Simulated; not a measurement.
# Dielectric function and optical constants of CdTe, part 2 of 2

What colour and refractive index does CdTe have at this level of theory? The cell comes from an older database entry, whose edges can differ from later determinations, mostly by under a per cent.

DFT, PBE, plane-wave PAW, default files, scalar-relativistic, independent-particle optical response without local fields.

So far, electronic dielectric constant ε∞, mean over x, y and z (by symmetry where fewer were run): step 3 (spectrum) 9.01.

The database entry behind the starting cell differs from later determinations by our own check (an axis about 1.1 % short against later determinations), so it need not match the best structure at ambient conditions.

**4. Static response with local fields**

A static field by perturbation theory: the induced potential is included, and the Born charges come with it.

This step: DFT, PBE, plane-wave PAW, default files, scalar-relativistic, static field response by perturbation theory with local fields.

File input.yaml:

```yaml
crystal:
  lattice:
    - [0.0, 3.205, 3.205]
    - [3.205, 0.0, 3.205]
    - [3.205, 3.205, 0.0]
  atoms:
    - { symbol: Te, position: [0.75, 0.75, 0.75] }
    - { symbol: Cd, position: [0.0, 0.0, 0.0] }
kpoints:
  mp_grid: { grid: [6, 6, 6] }
scf:
  occupations: { method: fixed }
hamiltonian:
  xc: pbe
  pseudopotentials: { kind: paw }
dielectric: {}
```

On the command line:

```sh
$ dft run input.yaml --threads 4 --pin off --max-ram 8192MiB --backend cpu --events-out ev --progress --plain --runs-dir out
```

Numbers of over 12 decimals in the logs are rounded to 6 here.

Log:

```text
[...]
Crystal: 2 atoms, lattice volume = 65.844 Å³
Basis set: ecut = 420 eV, 1243 PW (Γ), exchange–correlation on 64×64×64 points (8 copies of the dense FFT grid, shifted against one another)
Bands: 22, of which v1, the nominal top of the filled ones, is band 18 counted from 1 (17 counted from 0)
Symmetry: 24 space group operations
k-points: 46 of 216 (irreducible under 4 space group operations, time reversal used)
[...]
SCF iter   1: F=—  HF=-15235.253600 eV  |F-HF|=—  |Δ(HF+E_count)|=         —  Δρ=1.29e-3  dr2=2.64e-3  ethr=1.77e-3  ⟨swp⟩=4.9  Hψ=3928  notcnv=0  defer=86
[...]
SCF iter   8: F=-15235.253095 eV  HF=-15235.253095 eV  |F-HF|=0.00e0  |Δ(HF+E_count)|=  2.55e-11  Δρ=1.44e-7  dr2=7.93e-12  ethr=1.00e-12  ⟨swp⟩=2.0  Hψ=2024  notcnv=0
SCF 1 converged in 8 iterations: F = -15235.253095 eV  dr2 = 7.93e-12
[...]
DFPT response loops at Γ: preconditioner auto → none (the input reference at scf.mixing.eps_inf says where Resta's filter doesn't serve); β = 0.50; Broyden in place of MSR1
── the response to a field inside a basis, on 8×8×8 k-points: an SCF that follows is theirs, and a resumed run solves both again ──
Bands: 19, of which v1, the nominal top of the filled ones, is band 18 counted from 1 (17 counted from 0)
k-points: 60
[...]
Eigensolver: Dense (60 Hₖ)
SCF iter   1: F=—  HF=-15235.256604 eV  |F-HF|=—  |Δ(HF+E_count)|=         —  Δρ=2.71e-4  dr2=4.13e-5  ethr=1.00e-1
[...]
SCF iter   5: F=-15235.256601 eV  HF=-15235.256601 eV  |F-HF|=3.27e-9  |Δ(HF+E_count)|=   7.63e-9  Δρ=2.91e-6  dr2=2.75e-9  ethr=2.84e-10
SCF 1 converged in 5 iterations: F = -15235.256601 eV  dr2 = 2.75e-9
[...]
SCF converged after 8 iterations
Free energy (F): -15235.253095 eV
[...]
Internal energy: -15235.253095 eV  (E = F + TS)
E sigma→0 (E₀):  -15235.253095 eV
Fermi energy:    7.941578 eV
[...]
--- Band table (eV; the first three rows and the last of 46) ---
  k-point 0: bands = [... 14 lower, -0.1717, 7.9416, 7.9416, 7.9416, 8.8134, 12.5353, 12.5353, 12.5353]
  k-point 1: bands = [... 14 lower, -0.1731, 6.1645, 7.6980, 7.6980, 9.8808, 12.6892, 12.8887, 12.8887]
  k-point 2: bands = [... 14 lower, -0.0716, 4.2320, 7.2931, 7.2931, 9.9142, 13.1775, 13.1775, 14.2889]
  k-point 45: bands = [... 14 lower, 0.3747, 3.6090, 5.4238, 6.2437, 11.7290, 12.5572, 13.7567, 15.2842]
--- Dielectric response (ions clamped): 3 representative field directions + reference, inside a basis on a mesh of 512 k-points (Σ response iterations 15) ---
  ε∞ (high-frequency dielectric tensor):
        8.535976    -0.000000     0.000000
       -0.000000     8.535976     0.000000
        0.000000     0.000000     8.535976
  Born effective charges Z* (e; rows j = field, columns β = displacement):
    site 0:
        -2.11977   -0.00000    0.00000
        -0.00000   -2.11977    0.00000
        -0.00000   -0.00000   -2.11977
    site 1:
         2.11977    0.00000   -0.00000
         0.00000    2.11977   -0.00000
         0.00000    0.00000    2.11977
  Z* charge neutrality: 6.230e-4 e pre-enforcement
  solved inside a basis spanned on kpoints, on 8×8×8 k-points transformed towards the longest dipole: ε∞ is read to err by 2.4e-2, Z* by 2.1e-2 e (field_mesh: kpoints solves on kpoints); Z* is corrected for what the basis lacks
```

Elapsed: 15 s, on 4 threads of AMD EPYC 7R43, shared host; peak memory 0.63 GiB.

This step gave:

| Item | Value |
| --- | --- |
| electronic dielectric constant ε∞, mean over x, y and z (by symmetry where fewer were run) | 8.536 |

ε∞ with local fields:

```
8.54 0.00 0.00
0.00 8.54 0.00
0.00 0.00 8.54
```

Diagonal elements. Born, by row:

```csv
atom,Z*xx (e),Z*yy (e),Z*zz (e)
Te1,-2.12,-2.12,-2.12
Cd2,2.12,2.12,2.12
```

Mean Born charges are Te -2.12 and Cd +2.12, against formal valences of -2 and +2. They lie near the ionic values.

**5. Summary of results**

```yaml
gap_on_the_path: 0.872 eV
least_direct_gap_on_the_path: 0.872 eV
electronic_dielectric_constant_eps_infinity_mean_over_x_y_and_z_by_symmetry_where_fewer_were_run_independent_particles: 9.01
absorption_onset_first_axis_alpha_over_1e4_cm_minus1_or_the_direct_gap_if_that_lies_higher: 0.953 eV
main_peak_of_im_epsilon_first_axis: 4.53 eV
centre_of_weight_of_the_strongest_loss_peak_in_the_window_first_axis: 13.6 eV
photocurrent_from_vertical_transitions_in_a_film_500_nm_thick_on_a_perfect_mirror_two_passes_am1p5g_no_front_reflection_all_carriers_collected: 48.8 mA/cm²
electronic_dielectric_constant_eps_infinity_mean_over_x_y_and_z_by_symmetry_where_fewer_were_run_static_response_with_local_fields: 8.54
```

At this level (PBE, independent particles) CdTe has ε∞ = 9.01 (8.54 with local fields) and n = 3.15 at 1550 nm; absorption sets in near 1.0 eV, and Im ε peaks at 4.5 eV. The gap on the path is direct, 0.87 eV. The absorption coefficient passes 10⁴ cm⁻¹ at 0.95 eV, in the infrared, so it absorbs across the visible. The strongest loss structure up to 20 eV has its centre of weight at 13.6 eV; a free-electron gas of the 20.2 electrons in the f-sum would put its plasmon at 20.6 eV. Distinct maxima of Im ε, read by a parabola through the highest points, lie at 2.78 eV (9.9), 4.53 eV (22) and 5.81 eV (11). The f-sum over the summed bands holds 20.2 of the cell's 36 electrons outside the frozen cores, 18 of which lie in bands more than 12 eV below the Fermi level, whose transitions come at higher energies. Up to 20 eV the strength has a mean oscillator energy of 5.1 eV, close to the main peak. A polished face would reflect 32 % of daylight and look faintly blue (CIE x = 0.295, y = 0.311 under D65). With local fields and the functional's kernel the static response is 8.54 against 9.01 for independent particles (-5 %). In the base spectrum excitons and phonon-assisted transitions are missing, and so are local fields; PBE gaps are as a rule too small, which pulls the onset down and ε∞ up. In the base run ε includes the program's bounded estimate of what the bands above those summed add. Spin-orbit coupling is left out although heavy atoms are present.

[Logs are printed without paths, hosts, clocks, repeated set-up lines and the standing remarks that a program may print on its own settings, such as how far it seeks lower states.]

[Hosts, paths, dates, database ids (printed as entryN), source tags and the programs' standing remarks are cut or masked in the printed files.]
